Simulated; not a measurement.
# Charge state −1 of In_Ga in Ga2O3 (R-3c), part 2 of 2

Wanted: the geometry of In_Ga at charge −1 in Ga2O3 (R-3c), and the states that it brings. We take a cell of 80 host atoms with 1 Ga taken out and 1 In put in.

Plane-wave PAW DFT, PBEsol; relaxation and single points of a defect supercell at fixed charge in a uniform background.

So far: Set-up; Geometry, PBEsol.

**3. Single point**

Level of this step: plane-wave PAW DFT, PBEsol; single point of a charged defect supercell on the structure relaxed with PBEsol; PAW set soft_1.

Defect states can disperse in a cell of this size, so the energy is taken again at a 2×2×2 shifted mesh, on the relaxed structure. This run also reports how far each state near the gap is spread, and the spin density at the nuclei.

The sampling is now a 2×2×2 shifted mesh.

qm1_M1.point/input.yaml

```yaml
crystal:
  checkpoint: "../qm1_M1.relax.run"
  host: checkpoint
total_charge: -1
basis:
  ecutwfc: 420
  xc_grid: 2
hamiltonian:
  xc: pbesol
  pseudopotentials: { kind: paw, paw: { folder: soft_1 }, xc_functional: pbe }
kpoints:
  mp_grid: { grid: [2, 2, 2], shift: [0.5, 0.5, 0.5] }
magnetization:
  spin_polarized: true
  initial_magnetization: 1
  spin_locking: { lock_magnetization: hard }
scf:
  occupations: { method: fermi_dirac, width: 0.01 }
  max_iter: 60
output:
  forces: true
  eigenvalues: true
  charged_corrections:
    epsilon: [4.48, 4.48, 4.34]
    static_epsilon: [13.08, 13.08, 18.82]
    defect_position: [0.572138, 0.572138, 0.572138]
  eigenstates: { localisation: true }
  populations: true
  efg: {}
  band_densities: [{ bands: [v1, v1] }, { bands: [c1, c1] }]
  write_density: true
  write_potential: true
  volumetric_format: npy
checkpoint:
  read: "../qm1_M1.relax.run"
  write: "../qm1_M1.point.run"
  compress: false
  write_wavefunctions: false
  write_every: 100000
```

Launch:

```bash
$ dft run input.yaml --threads 4 --pin off --max-ram 15073MiB --backend cpu --events-out ev --progress --plain --runs-dir out
```

Numbers of over 12 decimals in the logs are rounded to 6 here.

The program printed:

```text
[...]
crystal.checkpoint: the structure is that of <dir>, a `relax` run, at its step 5: its result, under pbesol at a charge of -1 e; 80 atoms read, 0 with a starting moment; crystal.structure_sha256 for this input is
In: output.efg is read without spin–orbit coupling, which moves field gradients at and beside such atoms by some per cent and up to a factor of two; PAW files take it under magnetization.noncollinear and magnetization.spin_orbit
[...]
Crystal: 80 atoms, lattice volume = 776.784 Å³
Basis set: ecut = 420 eV, 15215 PW (Γ), exchange–correlation on 144×144×144 points (8 copies of the dense FFT grid, shifted against one another)
Bands: 433, of which v1, the nominal top of the filled ones, is band 353 counted from 1 (352 counted from 0)
Symmetry: 1 space group operations
[...]
k-points: 4 of 8 (time reversal used)
[...]
Starting moments: Σ|m| = 1 μB on 80 of 80 sites; this step starts from the density that it was given
[...]
iter 1 solved again at ethr=3.97e-7 eV; its pass at ethr=3.10e-3 eV (dr2=2.80e-3 eV) is discarded
[...]
SCF iter   7: F=-148502.309242 eV  HF=-148502.309242 eV  |F-HF|=1.07e-8  |Δ(HF+E_count)|=   1.65e-8  Δρ=8.27e-7 (↑8.23e-7 ↓8.27e-7)  dr2=1.73e-8  dr2_m=1.12e-10  M=1.000 μB ∫|m|=1.112 μB  ethr=8.18e-12  ⟨swp⟩=6.2  Hψ=17675  notcnv=0
SCF 1 converged in 7 iterations: F = -148502.309242 eV  dr2 = 1.73e-8
[...]
SCF converged after 7 iterations
Stability checked in part: among states of this total moment the steps that led to this state did not find it unstable. No probe was made; neither looks for a lower state of another moment (fixed_total_moment; see scf.lower_state_search)
Magnetization: 1.0000 μB (353.0000 up, 352.0000 down)
Absolute magnetization: 1.0115 μB (∫|ρ↑−ρ↓|, with the PAW one-centre terms)
[...]
Per-site moments (μB) at R_I (Å): [(0.00530509, 0.796401), (0.00459199, 0.793832), (0.00473999, 0.794679), [... 77 left out ...]
Free energy (F): -148502.309242 eV
[...]
Internal energy: -148502.309242 eV  (E = F + TS)
E sigma→0 (E₀):  -148502.309242 eV
Fermi energy:    12.780725 (↑ 13.584844, ↓ 10.669501) eV
[...]
--- Forces (eV/Å), atoms counted from 1 ---
  atom   1  Ga    -0.00023279    -0.00031014     0.00932424
  atom   2  Ga    -0.00019463     0.00019177     0.00478569
  [... 8 atoms left out ...]
  atom  11  Ga    -0.00091291     0.01444327    -0.00357580
  [... 23 atoms left out ...]
  atom  35  O     -0.05042727     0.02614248    -0.00286028
  [... 3 atoms left out ...]
  atom  39  O      0.00026949     0.01024174     0.01130045
  [... 1 atom left out ...]
  atom  41  Ga    -0.01210574    -0.00829134    -0.00349484
  [... 15 atoms left out ...]
  atom  57  O      0.00150234    -0.05612216    -0.00217770
  [... 2 atoms left out ...]
  atom  60  O     -0.00899235    -0.00538920     0.01142528
  [... 5 atoms left out ...]
  atom  66  O      0.04842181     0.03002171    -0.00273632
  [... 1 atom left out ...]
  atom  68  O      0.00841879    -0.00557708     0.01140693
  [... 4 atoms left out ...]
  atom  73  In    -0.00008969     0.00047949    -0.01204315
  atom  74  Ga    -0.00003235    -0.00000353    -0.01280367
  [... 6 atoms left out ...]
  max |Σ_I F_I| component: 1.04e-5 eV/Å
--- PAW observables at the nuclei: V_zz in 10²¹ V/m², potentials from the cell's mean, atoms counted from 1 ---
  [... 20 lines on atoms farther from the defect left out ...]
  atom  11  Ga V_zz =    +2.459685   η = 0.4439   by run symmetry: allowed
            electrostatic potential = -4134.849911 V   contact ρ = 191122.959890 e/Å³   contact ρ_s (e/Å³): all electrons +1.755135, valence +1.731936
  [... 46 lines on atoms farther from the defect left out ...]
  atom  35  O  V_zz =    -4.338343   η = 0.5700   by run symmetry: allowed
[...]
atom  39  O  V_zz =    -5.483361   η = 0.7464   by run symmetry: allowed
[...]
atom  41  Ga V_zz =    +2.459226   η = 0.4441   by run symmetry: allowed
[...]
atom  57  O  V_zz =    -4.338507   η = 0.5703   by run symmetry: allowed
[...]
atom  60  O  V_zz =    -5.482541   η = 0.7467   by run symmetry: allowed
[...]
atom  66  O  V_zz =    -4.337846   η = 0.5703   by run symmetry: allowed
[...]
atom  68  O  V_zz =    -5.483418   η = 0.7464   by run symmetry: allowed
[...]
atom  73  In V_zz =    +6.475133   η = 0.0002   by run symmetry: allowed
[...]
atom  74  Ga V_zz =    +3.262301   η = 0.0002   by run symmetry: allowed
[...]
F Makov-Payne    = n/a  (the rows are of the electrons' constant alone; dft place-levels tells what screens the charge)
[...]
--- Band table (eV; the first three rows and the last of 8) ---
[...]
[... further k-points left out ...]
--- Löwdin populations: 80 sites ---
  site symbol       q [e]    m [muB]
     0     Ga     12.0068     0.0171
     1     Ga     11.9964     0.0152
  [... 8 atoms left out ...]
    10     Ga     12.0033     0.0174
  [... 23 atoms left out ...]
    34      O      6.6717     0.0116
  [... 3 atoms left out ...]
    38      O      6.6694     0.0108
  [... 1 atom left out ...]
    40     Ga     12.0033     0.0174
  [... 15 atoms left out ...]
    56      O      6.6717     0.0116
  [... 2 atoms left out ...]
    59      O      6.6694     0.0108
  [... 5 atoms left out ...]
    65      O      6.6717     0.0116
  [... 1 atom left out ...]
    67      O      6.6694     0.0108
  [... 4 atoms left out ...]
    72     In     11.8222     0.0258
    73     Ga     12.0057     0.0170
  [... 6 atoms left out ...]
  spilling = 0.002535 (of n_electrons = 705.000000)
--- Band densities, each state counted as filled ---
  window                                       electrons  max residual (eV)  cut levels
  bands: [v1, v1]                    1.000000 + 1.000000             4.7e-5           0
  bands: [c1, c1]                    1.000000 + 1.000000             5.4e-5           0
```

Elapsed: 5.3 min, on 4 threads of Arm Neoverse V1, shared host; peak memory 6.4 GiB; 21 min of CPU time.

Reading the cycles: dr2 is the Hartree energy of the density residual (eV), the measure of convergence; HF is the Harris–Foulkes estimate of the energy, which meets the free energy F at convergence.

Under PBEsol at a 2×2×2 shifted mesh the largest force component on this structure is 0.06 eV/Å.

States next to the filling edge at the first k-point, on the run's own zero (eigenstates.tsv). The participation number counts the atoms that a state is spread over, of 80; bands count from 0.

```tsv
spin	band	energy (eV)	occupation	participation	largest share on	share
down	346	8.892	1.00	36.5	O17	0.06
down	347	8.909	1.00	35.7	O30	0.05
down	348	8.922	1.00	47.2	O76	0.03
down	349	8.922	1.00	37.3	O56	0.05
down	350	9.016	1.00	24.3	O35	0.07
down	351	9.044	1.00	22.7	O39	0.08
down	352	12.261	0.00	79.5	In73	0.02
down	353	14.090	0.00	78.9	In73	0.02
down	354	15.185	0.00	25.1	In73	0.15
down	355	15.191	0.00	68.1	Ga11	0.03
down	356	15.235	0.00	68.5	Ga14	0.02
up	347	8.894	1.00	35.7	O30	0.05
up	348	8.907	1.00	47.4	O9	0.03
up	349	8.907	1.00	37.1	O56	0.05
up	350	8.999	1.00	24.4	O35	0.07
up	351	9.027	1.00	22.8	O39	0.08
up	352	12.232	1.00	79.5	In73	0.02
up	353	14.063	0.00	78.8	In73	0.02
up	354	15.154	0.00	23.4	In73	0.16
up	355	15.166	0.00	68.0	Ga11	0.03
up	356	15.211	0.00	68.6	Ga14	0.02
up	357	15.302	0.00	51.7	In73	0.06
```

Löwdin populations of the atoms near the centre, and their excess over far atoms of the same element, which can also hold differences between inequivalent host sites (the log counts sites from 0):

```tsv
atom	distance from the centre (Å)	electrons	excess
In73	0.08	11.822	-
O66	2.09	6.672	0.020
O57	2.09	6.672	0.020
O35	2.09	6.672	0.020
O60	2.15	6.669	0.017
O68	2.15	6.669	0.017
O39	2.15	6.669	0.017
Ga74	2.85	12.006	0.009
```

The atoms' spheres hold 0.57 of the 1 μB, none over 0.01 μB.

Isotropic hyperfine couplings from the contact spin densities (Fermi contact term with core polarisation, no dipolar part), the largest:

```tsv
atom	isotope	distance from the centre (Å)	contact spin density (e/Å³)	A (MHz)
In73	115In	0.08	4.09	597.1
Ga11	69Ga	3.00	1.76	279.8
Ga21	69Ga	3.00	1.75	279.8
Ga41	69Ga	3.00	1.75	279.7
Ga74	69Ga	2.85	1.73	275.6
Ga1	69Ga	3.87	1.72	274.3
Ga63	69Ga	5.33	1.66	265.1
Ga53	69Ga	5.33	1.66	265.1
Ga33	69Ga	5.32	1.66	265.0
Ga52	69Ga	3.66	1.62	257.9
```

Spin density in the ac plane at fractional y = 0.572, through the centre, with atoms of Ga and O and In within 0.45 Å of it.

Ten even steps from '0' (-1.12 × 1e-2 e/Å³) to '9' (1.03 × 1e-2 e/Å³), each cell a mean:
```
555555555555555555555555555555
555555555555555555555555555555
555557865555555555557755555555
555556985555566555556975555556
755555565555558855555565555557
765556555555556765556555555555
555556666555555555556665555555
655555566655666655555666655556
666655555555666655555555555556
621565555555566544555555555556
640366555555566643455555555555
666666555555556665556555555555
555555555555555666655555555555
555555555555555555555555555555
555557865555555555557755555555
555556975555556555556985555556
755555565555558865555665555558
765556555555555765555555555555
555556665555555555556665555555
655555566555556655555566555556
666655555555556666655555555556
631565555555556621565555555556
640365555555555640365555555555
566566555555555666666555555555
```
Columns run along a (10.7 Å), rows up along c (10.7 Å). Atoms in or near the plane, at fractional coordinates: Ga at (0.07, 0.07), O at (0.22, 0.38), O at (0.47, 0.28), Ga at (0.07, 0.57), O at (0.22, 0.87), O at (0.47, 0.79), Ga at (0.57, 0.07), O at (0.74, 0.36), O at (0.97, 0.28), In at (0.57, 0.57), O at (0.72, 0.87), O at (0.97, 0.78).

Electrostatic potential energy in the ac plane at fractional y = 0.572, through the centre, with atoms of Ga and O and In within 0.45 Å of it. With pseudopotentials it is smooth inside the atoms' cores, unlike the true potential.

Ten even steps from '_' (-24 eV) to '@' (22 eV), each cell a mean:
```
%%##**++++++##########%%%%%%%%%%##**++++++##########%%%%%%%%
%%%%####**==**############%%%%%%%%%%##**==**############%%%%
%%%%%%##++__..==##############%%%%%%##++__..==##############
**%%%%####::____++%%####**--::++##%%%%##::__..++%%####**==--
__++######**==--++%%%%####==____==######**==--++%%%%####==__
..--####**++++**####%%%%####==::--####**++++**####%%%%####==
****####**++++++**##%%%%######****######++++++**##%%%%%%####
++++**####**++++**########**++==++**####**++++++####%%####**
##%%**++######****########++::____..==**####****####%%##**++
%%@@@@%%++##########%%%%##**::________--##########%%%%%%##++
**@@@@@@##++######%%%%%%%%##++..________++######%%%%%%%%%%**
****##%%##++####%%%%%%%%%%%%##++..______--**####%%%%%%%%%%%%
%%##**++++++##########%%%%%%%%##**==----++**########%%%%%%%%
%%%%####**==**############%%%%%%######****##############%%%%
%%%%%%##++__..==##############%%%%%%####::::++##############
**%%%%%%##::____++%%####**==--**%%%%%%##::____++######**==--
__++######**==--++%%%%####==____++######**--..--##%%####==__
..--####**++++**####%%%%%%##==..--####**++++++**##%%%%%%##==
****######++++++**##%%%%%%####****######++++++**##%%%%%%####
++++**####**++++++####%%####**++++**####**++++**####%%####**
##%%**++######****####%%##**++##%%**++######****####%%##**++
%%@@@@%%++##########%%%%%%##++%%@@@@%%++##########%%%%%%##++
**@@@@@@##++######%%%%%%%%%%****@@@@@@##++######%%%%%%%%%%**
****##%%##++####%%%%%%%%%%%%%%****##%%##++####%%%%%%%%%%%%%%
```
Columns run along a (10.7 Å; values clipped at the 3rd and 97th percentile), rows up along c (10.7 Å). Atoms in or near the plane, at fractional coordinates: Ga at (0.07, 0.07), O at (0.22, 0.38), O at (0.47, 0.28), Ga at (0.07, 0.57), O at (0.22, 0.87), O at (0.47, 0.79), Ga at (0.57, 0.07), O at (0.74, 0.36), O at (0.97, 0.28), In at (0.57, 0.57), O at (0.72, 0.87), O at (0.97, 0.78).

Valence density in the ac plane at fractional y = 0.572, through the centre, with atoms of Ga and O and In within 0.45 Å of it. It is the smooth field of the valence electrons, not physical close to the nuclei.

Ten steps, logarithmic in the rise over the least value, from '_' (0 e/Å³) to '@' (28 e/Å³), each cell a mean:
```
____..::::....____________________..::::....________________
______..----::..____________________..----::..______________
______..--++++--..____..::::::..____..--++++--..____....::..
::..____::==++++--..__..::====--..____::==++++--..__..::--==
++--..__..::--==--..____..--++++--..__..::--==--..____..--++
==--::......::::::..______..--==--::......::::::..______::--
::::::............__________..::::....__........__________..
..................__________..::::..____........__________..
--++==......::::..________..--++++==::....::::..__________..
++@@@@**::..::::::..______..--++####++::..::::::..________..
::##@@%%==......::..________..==**##**==......::..__________
__::++**--..____....__________..==++**==::..__....__________
____..::::....____________________::----....________________
______..----::..____________________..::::::..______________
______..--++++--..____....::..______..::====--..____....::..
--..____::==++++--..__..::--==--..____::==++++--..__..::--==
++--..__..::--==--..____..--++++--..__..::======::____..--++
====::......::::....______::--====::..__..::::::..______::--
::::::............__________..::::::..__..........________..
..................__________..........__........__________..
--++==::....::::..__________..--++==::....::::..__________..
==%%@@**::..::::::..________..++%%@@**::..::::::..________..
::##@@%%==..........__________::##@@%%==....::::..__________
__::++**--..____..______________::++**--..____....__________
```
Columns run along a (10.7 Å), rows up along c (10.7 Å). Atoms in or near the plane, at fractional coordinates: Ga at (0.07, 0.07), O at (0.22, 0.38), O at (0.47, 0.28), Ga at (0.07, 0.57), O at (0.22, 0.87), O at (0.47, 0.79), Ga at (0.57, 0.07), O at (0.74, 0.36), O at (0.97, 0.28), In at (0.57, 0.57), O at (0.72, 0.87), O at (0.97, 0.78).

From the caveats of place-levels on the PBEsol run of this state at a 2×2×2 shifted mesh, each cut to its opening words:

- charge −1 (1 μB): it parts from the run at its places by a charge that spreads by about 3.5 Å along one vector (1.4 Å or more is wide), by its potential at epsilon [4.48, 4.48, [...]
- charge −1 (1 μB): a band-filling correction moves a carrier to the host's band edge, which changes its energy by -1.351 eV
- charge −1 (1 μB): its moments are held at its close (magnetization.spin_locking), by a field of 0.520 eV a Bohr magneton, and its energy and levels are of the state that this [...]

**4. Results**

| Property | Result |
| --- | --- |
| charge | −1 |
| total moment | 1.00 μB, locked in the input |
| energy gained in the first finished relaxation of this state as set up | 2.77 eV, from the randomly displaced start |
| largest displacement from the ideal sites | 0.16 Å |
| neighbours of In73 | O 2.06, O 2.06, O 2.06, O 2.21, O 2.21, O 2.21 Å |
| move of In73 off its site | 0.09 Å |
| states at the filling edge | highest filled above lowest empty |

**Reading.** At charge −1 the cell relaxes by 2.77 eV from its start (a figure that depends in part on that start) in its first finished relaxation; after the last one (PBEsol) atoms stand up to 0.16 Å from the ideal sites. place-levels (PBEsol) holds charge −1 at 1 μB, and puts (0/−1) at 2.71 eV (with band filling) above the valence top, with a gap of 2.70 eV. The energy fell by 2.768 eV from the randomly displaced start; against the sites as typed, O57 ends farthest off, by 0.16 Å, once the mean shift is taken out. Against a neutral run at the same places, place-levels reads the difference in charge as wide (3.48 Å where it is widest against the cell, wide from 1.43 Å); the carrier so read can be that of either run. Under PBEsol at a 2×2×2 shifted mesh, the highest filled level lies above the lowest empty one, over k-points or spin channels, under a smearing of 0.01 eV. Under PBEsol at a 2×2×2 shifted mesh, the place-levels run that reads this state adds a band-filling term of -1.35 eV, which it does where it finds carriers beyond a band edge of the host. Under PBEsol the spin or a carrier reads as spread out; as far as it is, those hyperfine couplings shrink as the cell grows and aren't those of a centre alone. What this leaves open: PBEsol makes the gap too small and tends to spread out bound carriers; spin–orbit coupling, which can matter with heavy atoms, is left out.

[Logs are printed without paths, hosts, clocks, repeated set-up lines and the standing remarks that a program may print on its own settings, such as how far it seeks lower states.]

[Hosts, paths, dates, database ids (printed as entryN), source tags and the programs' standing remarks are cut or masked in the printed files.]

[A defect's name tells the site on which it was built; relaxed atoms can leave that site.]

[For some hosts the program warned that the k-mesh of the response run may be too coarse for force constants and the static dielectric constant; such warnings are not shown here.]
